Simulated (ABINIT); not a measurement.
# Beyond one shot: SnSe2 (P-3m1), part 2 of 3

Wanted: G0W0 and self-consistent gaps of SnSe2 (P-3m1), with the cost of the cycles.

ABINIT 10.8.3; PBE and many-body steps on it, plane waves. Known limits of the many-body steps: not at the basis limit; no spin-orbit coupling; coarse k mesh.

So far. Step 4 (G0W0): The gap on the mesh goes from 1.10 eV to 1.67 eV, a correction of +0.57 eV. Step 5 (QSGW, cycle 1): Against G0W0 in ABINIT (3×3×2 mesh, 124 bands, screening to 108.8 eV, Godby-Needs plasmon pole), the gap moves by +0.104 eV.

### 6. Screening, 3×3×2 mesh, 124 bands, screening to 108.8 eV

This step: RPA screening on PBE, plane waves, norm-conserving pseudopotentials.

Contents of run.abi:

```
acell 3*1.0 Angstrom
rprim 
  3.810999999987 0.000000000003 0.000000000000
  -1.905499999996 3.300422813810 0.000000000000
  0.000000000000 0.000000000000 6.136000000000
ntypat 2
znucl 50 34
natom 3
typat 1 2 2
xred 
  0.000000000000 0.000000000000 0.000000000000
  0.333333333333 0.666666666667 0.249000000000
  0.666666666667 0.333333333333 0.751000000000
pp_dirpath "pseudos"
pseudos "Sn.upf, Se.upf"
ecut 48
ngkpt 3 3 2
nshiftk 1
shiftk 0 0 0
kptopt 1
chksymbreak 0
istwfk *1
occopt 1
irdwfk 1
optdriver 3
nband 124
ecuteps 4
inclvkb 2
awtr 1
symchi 1
gwcalctyp 28
mbpt_sciss 0.804 eV
nqptdm 1
qptdm 
  0 0 0
indata_prefix "in"
outdata_prefix "out"
tmpdata_prefix "tmp"
```

On the command line:

```console
> OMP_NUM_THREADS=1 mpirun -n 4 abinit run.abi > log
```

Output:

```text
.Version 10.8.3 of ABINIT. v10.8.2 released Aug 2026.

 Symmetries : space group P-3 m 1 (#164); Bravais hP (primitive hexag.)
[... echo of the input left out ...]
== DATASET  1 ==================================================================
-   mpi_nproc: 4, omp_nthreads: 1 (-1 if OMP is not activated)

--- !DatasetInfo
iteration_state: {dtset: 1, }
dimensions: {natom: 3, nkpt: 6, mband: 124, nsppol: 1, nspinor: 1, nspden: 1, mpw: 8305, }
cutoff_energies: {ecut:  48.0, pawecutdg:  -1.0, }
electrons: {nelect:   7.00000000E+01, charge:   0.00000000E+00, occopt:   1.00000000E+00, tsmear:   1.00000000E-02, }

 SCREENING: Calculation of the susceptibility and dielectric matrices

 Based on a program developped by R.W. Godby, V. Olevano, G. Onida, and L. Reining.
 Incorporated in ABINIT by V. Olevano, G.-M. Rignanese, and M. Torrent.
.Using double precision arithmetic ; gwpc =  8

[... cell and pseudopotentials left out ...]
--------------------------------------------------------------------------------

 ==== K-mesh for the wavefunctions ====
 Number of points in the irreducible wedge :     6
[... list of points left out ...]
 Together with 12 symmetry operations and time-reversal symmetry
 yields    18 points in the full Brillouin Zone.

 ==== Q-mesh for the screening function ====
 Number of points in the irreducible wedge :     6
[... list of points left out ...]
 Together with 12 symmetry operations and time-reversal symmetry
 yields    18 points in the full Brillouin Zone.

 setmesh: FFT mesh size selected  =    25x   25x   48
          total number of points  =        30000

 vcoul_init : cutoff-mode = AUXILIARY_FUNCTION
 q-points for optical limit:   1
     1)      0.000010    0.000020    0.000030

 Dielectric matrix will be calculated only for some
 selected q points provided by the user through the input variables
 nqptdm and qptdm

- screening: taking advantage of time-reversal symmetry
- Maximum band index for partially occupied states nbvw = 35
- Remaining bands to be divided among processors   nbcw = 89
- Number of bands treated by each node ~22

 rdqps: reading QP wavefunctions of the previous step
        looking for file in_QPS
 file not found, 1st iteration initialized with KS eigenelements

 screening : performing a first self-consistency
 update of the energies in W by a scissor operator
 applying a scissor operator of [eV] :   0.804

 Number of electrons calculated from density =   70.0000; Expected =   70.0000
 average of density, n =  0.134403
 r_s =    1.2111
 omega_plasma =   35.3638 [eV]

 calculating chi0 at frequencies [eV] :
  1    0.000000E+00    0.000000E+00
  2    0.000000E+00    3.536384E+01

--------------------------------------------------------------------------------
  q-point number  1        q = ( 0.000000, 0.000000, 0.000000) [r.l.u.]
--------------------------------------------------------------------------------
[... chi0 elements left out ...]
 For q-point:  0.000010 0.000020 0.000030
  dielectric constant =  15.1304
  dielectric constant without local fields =  17.0470

  Average fulfillment of the sum rule on Im[epsilon] for q-point    1 :     36.14  [%]
[... wings left out ...]
== END DATASET(S) ==============================================================
================================================================================

 -outvars: echo values of variables after computation  --------
           etotal      0.0000000000E+00
            nband         124
             nkpt           6
          spgroup         164
 [... the other variables as echoed above ...]

 Calculation completed.
```

Wall time 24 s (4 MPI ranks of Arm Neoverse V1, shared host); peak memory 1.2 GiB.

Numbers from this step:

| Item | Value |
| --- | --- |
| ε∞ with local fields, on this mesh, along the program's q direction | 15.13 |
| the same without local fields | 17.05 |
| plasma frequency | 35.36 eV |
| plane waves in the screening matrix | 197 |

This screening uses the functional's bands under a rigid shift, the mean opening of the cycle before.

### 7. Screening, 3×3×2 mesh, 124 bands, screening to 108.8 eV

This step: RPA screening on PBE from quasiparticle energies and orbitals, plane waves, norm-conserving pseudopotentials.

run.abi: that of step 6 with these lines changed.

```diff
@@ -30,7 +30,11 @@
 symchi 1
+irdqps 1
 gwcalctyp 28
-mbpt_sciss 0.804 eV
-nqptdm 1
+nqptdm 5
 qptdm 
-  0 0 0
+  0.3333333333 0.0000000000 0.0000000000
+  0.3333333333 0.3333333333 0.0000000000
+  0.0000000000 0.0000000000 0.5000000000
+  0.3333333333 0.0000000000 0.5000000000
+  0.3333333333 0.3333333333 0.5000000000
 indata_prefix "in"
```

Contents of mrgscr.stdin:

```
2
merged
q0_SCR
out_SCR
1
```

On the command line:

```console
> OMP_NUM_THREADS=1 mpirun -n 4 abinit run.abi > log; mrgscr < mrgscr.stdin
```

Output:

```text
.Version 10.8.3 of ABINIT. v10.8.2 released Aug 2026.

 Symmetries : space group P-3 m 1 (#164); Bravais hP (primitive hexag.)
[... echo of the input left out ...]
== DATASET  1 ==================================================================
-   mpi_nproc: 4, omp_nthreads: 1 (-1 if OMP is not activated)

--- !DatasetInfo
iteration_state: {dtset: 1, }
dimensions: {natom: 3, nkpt: 6, mband: 124, nsppol: 1, nspinor: 1, nspden: 1, mpw: 8305, }
cutoff_energies: {ecut:  48.0, pawecutdg:  -1.0, }
[...]
q-point number  1        q = ( 0.333333, 0.000000, 0.000000) [r.l.u.]
--------------------------------------------------------------------------------
[... chi0 elements left out ...]
  Average fulfillment of the sum rule on Im[epsilon] for q-point    2 :     39.25  [%]

--------------------------------------------------------------------------------
  q-point number  2        q = ( 0.333333, 0.333333, 0.000000) [r.l.u.]
--------------------------------------------------------------------------------
[... chi0 elements left out ...]
  Average fulfillment of the sum rule on Im[epsilon] for q-point    3 :     37.52  [%]

 [... 3 further q-points ...]
```

The job ended after 25 s (4 MPI ranks; peak memory 1.1 GiB; 100 s of CPU time).

Numbers from this step:

* plasma frequency: 35.36 eV
* plane waves in the screening matrix: 197

This screening reads the quasiparticle levels of the cycle before.

### 8. QSGW, cycle 2

The corrected levels of the last cycle go back in.

This step: QSGW on PBE, plane waves, norm-conserving pseudopotentials.

run.abi: that of step 7 with these lines changed.

```diff
@@ -24,12 +24,10 @@
 irdwfk 1
-optdriver 3
+optdriver 4
 nband 124
-ecuteps 4
-inclvkb 2
-awtr 1
-symchi 1
-irdqps 1
 gwcalctyp 28
-nqptdm 5
-qptdm 
+ecutsigx 48
+symsigma 0
+nkptgw 6
+kptgw 
+  0.0000000000 0.0000000000 0.0000000000
   0.3333333333 0.0000000000 0.0000000000
@@ -39,2 +37,14 @@
   0.3333333333 0.3333333333 0.5000000000
+bdgw 
+  30 51
+  30 51
+  30 51
+  30 51
+  30 51
+  30 51
+ecuteps 4
+irdscr 1
+ppmodel 1
+irdqps 1
+rhoqpmix 0.3
 indata_prefix "in"
```

On the command line:

```console
> OMP_NUM_THREADS=1 mpirun -n 4 abinit run.abi > log
```

Output:

```text
.Version 10.8.3 of ABINIT. v10.8.2 released Aug 2026.

 Symmetries : space group P-3 m 1 (#164); Bravais hP (primitive hexag.)
[... echo of the input left out ...]
== DATASET  1 ==================================================================
-   mpi_nproc: 4, omp_nthreads: 1 (-1 if OMP is not activated)

--- !DatasetInfo
iteration_state: {dtset: 1, }
dimensions: {natom: 3, nkpt: 6, mband: 124, nsppol: 1, nspinor: 1, nspden: 1, mpw: 8305, }
cutoff_energies: {ecut:  48.0, pawecutdg:  -1.0, }
[...]
.  kptgw no:  4; Maximum DeltaE = (   0.072   0.028) for band index: 21
.  kptgw no:  5; Maximum DeltaE = (   0.025  -0.017) for band index: 22
.  kptgw no:  6; Maximum DeltaE = (   0.043   0.001) for band index: 22

== END DATASET(S) ==============================================================
================================================================================

 -outvars: echo values of variables after computation  --------
           etotal      0.0000000000E+00
            nband         124
             nkpt           6
          spgroup         164
 [... the other variables as echoed above ...]

 Calculation completed.
```

Run time: 1.9 min. Hardware: 4 MPI ranks; peak memory 2.4 GiB.

Numbers from this step:

| Property | Result |
| --- | --- |
| quasiparticle gap on the mesh | 1.761 eV |
| gap of the density functional on the mesh | 1.100 eV |
| k of the valence top | 0, 0, 0 |
| k of the conduction bottom | 0, 0, 0 |
| least direct quasiparticle gap on the computed points | 1.761 eV |

Against the cycle before, the gap moves by −0.015 eV.

### 9. Screening, 3×3×2 mesh, 124 bands, screening to 108.8 eV

This step: RPA screening on PBE, plane waves, norm-conserving pseudopotentials.

Contents of run.abi:

```
acell 3*1.0 Angstrom
rprim 
  3.810999999987 0.000000000003 0.000000000000
  -1.905499999996 3.300422813810 0.000000000000
  0.000000000000 0.000000000000 6.136000000000
ntypat 2
znucl 50 34
natom 3
typat 1 2 2
xred 
  0.000000000000 0.000000000000 0.000000000000
  0.333333333333 0.666666666667 0.249000000000
  0.666666666667 0.333333333333 0.751000000000
pp_dirpath "pseudos"
pseudos "Sn.upf, Se.upf"
ecut 48
ngkpt 3 3 2
nshiftk 1
shiftk 0 0 0
kptopt 1
chksymbreak 0
istwfk *1
occopt 1
irdwfk 1
optdriver 3
nband 124
ecuteps 4
inclvkb 2
awtr 1
symchi 1
gwcalctyp 28
mbpt_sciss 0.816 eV
nqptdm 1
qptdm 
  0 0 0
indata_prefix "in"
outdata_prefix "out"
tmpdata_prefix "tmp"
```

Output:

```text
.Version 10.8.3 of ABINIT. v10.8.2 released Aug 2026.

 Symmetries : space group P-3 m 1 (#164); Bravais hP (primitive hexag.)
[... echo of the input left out ...]
== DATASET  1 ==================================================================
-   mpi_nproc: 4, omp_nthreads: 1 (-1 if OMP is not activated)

--- !DatasetInfo
iteration_state: {dtset: 1, }
dimensions: {natom: 3, nkpt: 6, mband: 124, nsppol: 1, nspinor: 1, nspden: 1, mpw: 8305, }
cutoff_energies: {ecut:  48.0, pawecutdg:  -1.0, }
[...]
[... chi0 elements left out ...]
 For q-point:  0.000010 0.000020 0.000030
  dielectric constant =  15.0837
  dielectric constant without local fields =  16.9920

  Average fulfillment of the sum rule on Im[epsilon] for q-point    1 :     36.15  [%]
[... wings left out ...]
== END DATASET(S) ==============================================================
================================================================================

 -outvars: echo values of variables after computation  --------
           etotal      0.0000000000E+00
            nband         124
             nkpt           6
          spgroup         164
 [... the other variables as echoed above ...]

 Calculation completed.
```

It took 24 s on 4 MPI ranks; peak memory 1.2 GiB; 95 s of CPU time.

Numbers from this step:

| Quantity | Value |
| --- | --- |
| ε∞ with local fields, on this mesh, along the program's q direction | 15.08 |
| the same without local fields | 16.99 |
| plasma frequency | 35.36 eV |
| plane waves in the screening matrix | 197 |

This screening uses the functional's bands under a rigid shift, the mean opening of the cycle before.

### 10. Screening, 3×3×2 mesh, 124 bands, screening to 108.8 eV

This step: RPA screening on PBE from quasiparticle energies and orbitals, plane waves, norm-conserving pseudopotentials.

run.abi: that of step 9 with these lines changed.

```diff
@@ -30,7 +30,11 @@
 symchi 1
+irdqps 1
 gwcalctyp 28
-mbpt_sciss 0.816 eV
-nqptdm 1
+nqptdm 5
 qptdm 
-  0 0 0
+  0.3333333333 0.0000000000 0.0000000000
+  0.3333333333 0.3333333333 0.0000000000
+  0.0000000000 0.0000000000 0.5000000000
+  0.3333333333 0.0000000000 0.5000000000
+  0.3333333333 0.3333333333 0.5000000000
 indata_prefix "in"
```

mrgscr.stdin is that of step 7.

On the command line:

```console
> OMP_NUM_THREADS=1 mpirun -n 4 abinit run.abi > log; mrgscr < mrgscr.stdin
```

Output:

```text
.Version 10.8.3 of ABINIT. v10.8.2 released Aug 2026.

 Symmetries : space group P-3 m 1 (#164); Bravais hP (primitive hexag.)
[... echo of the input left out ...]
== DATASET  1 ==================================================================
-   mpi_nproc: 4, omp_nthreads: 1 (-1 if OMP is not activated)

--- !DatasetInfo
iteration_state: {dtset: 1, }
dimensions: {natom: 3, nkpt: 6, mband: 124, nsppol: 1, nspinor: 1, nspden: 1, mpw: 8305, }
cutoff_energies: {ecut:  48.0, pawecutdg:  -1.0, }
[...]
q-point number  1        q = ( 0.333333, 0.000000, 0.000000) [r.l.u.]
--------------------------------------------------------------------------------
[... chi0 elements left out ...]
  Average fulfillment of the sum rule on Im[epsilon] for q-point    2 :     39.35  [%]

--------------------------------------------------------------------------------
  q-point number  2        q = ( 0.333333, 0.333333, 0.000000) [r.l.u.]
--------------------------------------------------------------------------------
[... chi0 elements left out ...]
  Average fulfillment of the sum rule on Im[epsilon] for q-point    3 :     37.61  [%]

 [... 3 further q-points ...]
```

It took 25 s on 4 MPI ranks; peak memory 1.1 GiB; 1.7 min of CPU time.

This step gave:

```yaml
plasma_frequency: 35.36 eV
plane_waves_in_the_screening_matrix: 197
```

This screening reads the quasiparticle levels of the cycle before.

### 11. QSGW, cycle 3

This step: QSGW on PBE, plane waves, norm-conserving pseudopotentials.

run.abi: that of step 10 with these lines changed.

```diff
@@ -24,12 +24,10 @@
 irdwfk 1
-optdriver 3
+optdriver 4
 nband 124
-ecuteps 4
-inclvkb 2
-awtr 1
-symchi 1
-irdqps 1
 gwcalctyp 28
-nqptdm 5
-qptdm 
+ecutsigx 48
+symsigma 0
+nkptgw 6
+kptgw 
+  0.0000000000 0.0000000000 0.0000000000
   0.3333333333 0.0000000000 0.0000000000
@@ -39,2 +37,14 @@
   0.3333333333 0.3333333333 0.5000000000
+bdgw 
+  30 51
+  30 51
+  30 51
+  30 51
+  30 51
+  30 51
+ecuteps 4
+irdscr 1
+ppmodel 1
+irdqps 1
+rhoqpmix 0.3
 indata_prefix "in"
```

On the command line:

```console
> OMP_NUM_THREADS=1 mpirun -n 4 abinit run.abi > log
```

Output:

```text
.Version 10.8.3 of ABINIT. v10.8.2 released Aug 2026.

 Symmetries : space group P-3 m 1 (#164); Bravais hP (primitive hexag.)
[... echo of the input left out ...]
== DATASET  1 ==================================================================
-   mpi_nproc: 4, omp_nthreads: 1 (-1 if OMP is not activated)

--- !DatasetInfo
iteration_state: {dtset: 1, }
dimensions: {natom: 3, nkpt: 6, mband: 124, nsppol: 1, nspinor: 1, nspden: 1, mpw: 8305, }
cutoff_energies: {ecut:  48.0, pawecutdg:  -1.0, }
[...]
.  kptgw no:  4; Maximum DeltaE = (  -0.002  -0.001) for band index: 20
.  kptgw no:  5; Maximum DeltaE = (  -0.005  -0.001) for band index:  3
.  kptgw no:  6; Maximum DeltaE = (  -0.010   0.006) for band index: 22

== END DATASET(S) ==============================================================
================================================================================

 -outvars: echo values of variables after computation  --------
           etotal      0.0000000000E+00
            nband         124
             nkpt           6
          spgroup         164
 [... the other variables as echoed above ...]

 Calculation completed.
```

Elapsed: 1.9 min, on 4 MPI ranks; peak memory 2.4 GiB; 7.5 min of CPU time.

Numbers from this step:

* quasiparticle gap on the mesh: 1.784 eV
* gap of the density functional on the mesh: 1.100 eV
* k of the valence top: 0, 0, 0
* k of the conduction bottom: 0, 0, 0
* least direct quasiparticle gap on the computed points: 1.784 eV

Against the cycle before, the gap moves by +0.023 eV.

### 12. Screening, 3×3×2 mesh, 124 bands, screening to 108.8 eV

This step: RPA screening on PBE, plane waves, norm-conserving pseudopotentials.

Contents of run.abi:

```
acell 3*1.0 Angstrom
rprim 
  3.810999999987 0.000000000003 0.000000000000
  -1.905499999996 3.300422813810 0.000000000000
  0.000000000000 0.000000000000 6.136000000000
ntypat 2
znucl 50 34
natom 3
typat 1 2 2
xred 
  0.000000000000 0.000000000000 0.000000000000
  0.333333333333 0.666666666667 0.249000000000
  0.666666666667 0.333333333333 0.751000000000
pp_dirpath "pseudos"
pseudos "Sn.upf, Se.upf"
ecut 48
ngkpt 3 3 2
nshiftk 1
shiftk 0 0 0
kptopt 1
chksymbreak 0
istwfk *1
occopt 1
irdwfk 1
optdriver 3
nband 124
ecuteps 4
inclvkb 2
awtr 1
symchi 1
gwcalctyp 28
mbpt_sciss 0.836 eV
nqptdm 1
qptdm 
  0 0 0
indata_prefix "in"
outdata_prefix "out"
tmpdata_prefix "tmp"
```

Output:

```text
.Version 10.8.3 of ABINIT. v10.8.2 released Aug 2026.

 Symmetries : space group P-3 m 1 (#164); Bravais hP (primitive hexag.)
[... echo of the input left out ...]
== DATASET  1 ==================================================================
-   mpi_nproc: 4, omp_nthreads: 1 (-1 if OMP is not activated)

--- !DatasetInfo
iteration_state: {dtset: 1, }
dimensions: {natom: 3, nkpt: 6, mband: 124, nsppol: 1, nspinor: 1, nspden: 1, mpw: 8305, }
cutoff_energies: {ecut:  48.0, pawecutdg:  -1.0, }
[...]
[... chi0 elements left out ...]
 For q-point:  0.000010 0.000020 0.000030
  dielectric constant =  15.0067
  dielectric constant without local fields =  16.9013

  Average fulfillment of the sum rule on Im[epsilon] for q-point    1 :     36.18  [%]
[... wings left out ...]
== END DATASET(S) ==============================================================
================================================================================

 -outvars: echo values of variables after computation  --------
           etotal      0.0000000000E+00
            nband         124
             nkpt           6
          spgroup         164
 [... the other variables as echoed above ...]

 Calculation completed.
```

Run time: 24 s. Hardware: 4 MPI ranks; peak memory 1.2 GiB; 95 s of CPU time.

This step gave:

* ε∞ with local fields, on this mesh, along the program's q direction: 15.01
* the same without local fields: 16.90
* plasma frequency: 35.36 eV
* plane waves in the screening matrix: 197

This screening uses the functional's bands under a rigid shift, the mean opening of the cycle before.

### 13. Screening, 3×3×2 mesh, 124 bands, screening to 108.8 eV

This step: RPA screening on PBE from quasiparticle energies and orbitals, plane waves, norm-conserving pseudopotentials.

run.abi: that of step 12 with these lines changed.

```diff
@@ -30,7 +30,11 @@
 symchi 1
+irdqps 1
 gwcalctyp 28
-mbpt_sciss 0.836 eV
-nqptdm 1
+nqptdm 5
 qptdm 
-  0 0 0
+  0.3333333333 0.0000000000 0.0000000000
+  0.3333333333 0.3333333333 0.0000000000
+  0.0000000000 0.0000000000 0.5000000000
+  0.3333333333 0.0000000000 0.5000000000
+  0.3333333333 0.3333333333 0.5000000000
 indata_prefix "in"
```

mrgscr.stdin is that of step 10.

On the command line:

```console
> OMP_NUM_THREADS=1 mpirun -n 4 abinit run.abi > log; mrgscr < mrgscr.stdin
```

Output:

```text
.Version 10.8.3 of ABINIT. v10.8.2 released Aug 2026.

 Symmetries : space group P-3 m 1 (#164); Bravais hP (primitive hexag.)
[... echo of the input left out ...]
== DATASET  1 ==================================================================
-   mpi_nproc: 4, omp_nthreads: 1 (-1 if OMP is not activated)

--- !DatasetInfo
iteration_state: {dtset: 1, }
dimensions: {natom: 3, nkpt: 6, mband: 124, nsppol: 1, nspinor: 1, nspden: 1, mpw: 8305, }
cutoff_energies: {ecut:  48.0, pawecutdg:  -1.0, }
[...]
q-point number  1        q = ( 0.333333, 0.000000, 0.000000) [r.l.u.]
--------------------------------------------------------------------------------
[... chi0 elements left out ...]
  Average fulfillment of the sum rule on Im[epsilon] for q-point    2 :     39.35  [%]

--------------------------------------------------------------------------------
  q-point number  2        q = ( 0.333333, 0.333333, 0.000000) [r.l.u.]
--------------------------------------------------------------------------------
[... chi0 elements left out ...]
  Average fulfillment of the sum rule on Im[epsilon] for q-point    3 :     37.61  [%]

 [... 3 further q-points ...]
```

The job ended after 26 s (4 MPI ranks; peak memory 1.1 GiB; 1.7 min of CPU time).

This step gave:

| Item | Value |
| --- | --- |
| plasma frequency | 35.36 eV |
| plane waves in the screening matrix | 197 |

This screening reads the quasiparticle levels of the cycle before.

(Continued in part 3 of 3.)

[Paths, hosts, dates, memory and timing lines, banners, echoed tables and standing remarks are left out of the program output.]

[Logs are printed without paths, hosts, clocks, repeated set-up lines and the standing remarks that a program may print on its own settings, such as how far it seeks lower states.]

[Runs of the session that timed out or met a known fault of the program may be left out.]

[Hosts, paths, dates, database ids (printed as entryN), source tags and the programs' standing remarks are cut or masked in the printed files.]

[G0W0 gaps are taken among the corrected bands and points alone; a level outside them can change the order at an edge.]

[Where the unnamed code stands beside ABINIT at settings called matched, ABINIT's density can come from a denser mesh and the files from another edition; pairs whose starting gaps differed by over 0.03 eV were left out, so agreement reads better than it is.]
